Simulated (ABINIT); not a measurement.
Two runs on BN (P6_3/mmc).

It takes space group P6_3/mmc (No. 194, hexagonal). Conventional cell: a = 2.504 Å, b = 2.504 Å, c = 6.661 Å, α = 90.00°, β = 90.00°, γ = 120.00°. B has 3 N at 1.45 Å nearest. Nearest to N lie 3 B at 1.45 Å. Farther neighbours and most contacts between anions are not listed.

```
B N
1.0
     2.50399    0.00000    0.00000
    -1.25199    2.16852    0.00000
     0.00000    0.00000    6.66120
B N
2 2
Direct
  0.33333 0.66667 0.25000
  0.66667 0.33333 0.75000
  0.33333 0.66667 0.75000
  0.66667 0.33333 0.25000
```

The cell and positions come from the Crystallography Open Database and are kept as given unless a step says otherwise.

The first (ABINIT, G0W0 on LDA, norm-conserving files, 6×6×2 mesh, 182 bands, screening to 244.9 eV, Godby-Needs plasmon pole) moved the gap on the mesh from 4.12 eV to 5.75 eV.

**Question.** What gap does the second give (ABINIT, evGW0 on LDA, norm-conserving files, 6×6×2 mesh, 182 bands, screening to 244.9 eV, Godby-Needs plasmon pole, carried to self-consistency)?

6.00 eV, that is +0.25 eV from the first. Updating the levels in G widens the gap a little.

The 6×6×2 mesh is coarse for this cell, which bears on the long-range parts of exchange and screening.

Measured cost of this study's runs, whether or not they are used above (ABINIT, LDA, BN, 4 atoms, cutoff 36 Ha), all on 4 MPI ranks of Arm Neoverse V1, shared host:

| run | k-mesh | bands | screening cutoff | frequencies | runs | wall time |
| --- | --- | --- | --- | --- | --- | --- |
| SCF | 9×9×4 | – | – | – | 1 | 12 s |
| states at fixed density | 6×6×2 | 190 | – | – | 1 | 59 s |
| screening | 6×6×2 | 182 | 9 Ha | plasmon pole | 1 | 1.8 min |
| G0W0 self-energy | 6×6×2 | 182 | 9 Ha | plasmon pole | 1 | 93 s |
| evGW0 self-energy, one cycle | 6×6×2 | 182 | 9 Ha | plasmon pole | 3 | 25 min each |

Each time is that of one step. Some steps read the files of earlier runs, which need not all be listed here.

[Paths, hosts, dates, memory and timing lines, banners, echoed tables and standing remarks are left out of the program output.]

[Logs are printed without paths, hosts, clocks, repeated set-up lines and the standing remarks that a program may print on its own settings, such as how far it seeks lower states.]

[Runs of the session that timed out or met a known fault of the program may be left out.]

[Hosts, paths, dates, database ids (printed as entryN), source tags and the programs' standing remarks are cut or masked in the printed files.]

[G0W0 gaps are taken among the corrected bands and points alone; a level outside them can change the order at an edge.]

[Where the unnamed code stands beside ABINIT at settings called matched, ABINIT's density can come from a denser mesh and the files from another edition; pairs whose starting gaps differed by over 0.03 eV were left out, so agreement reads better than it is.]
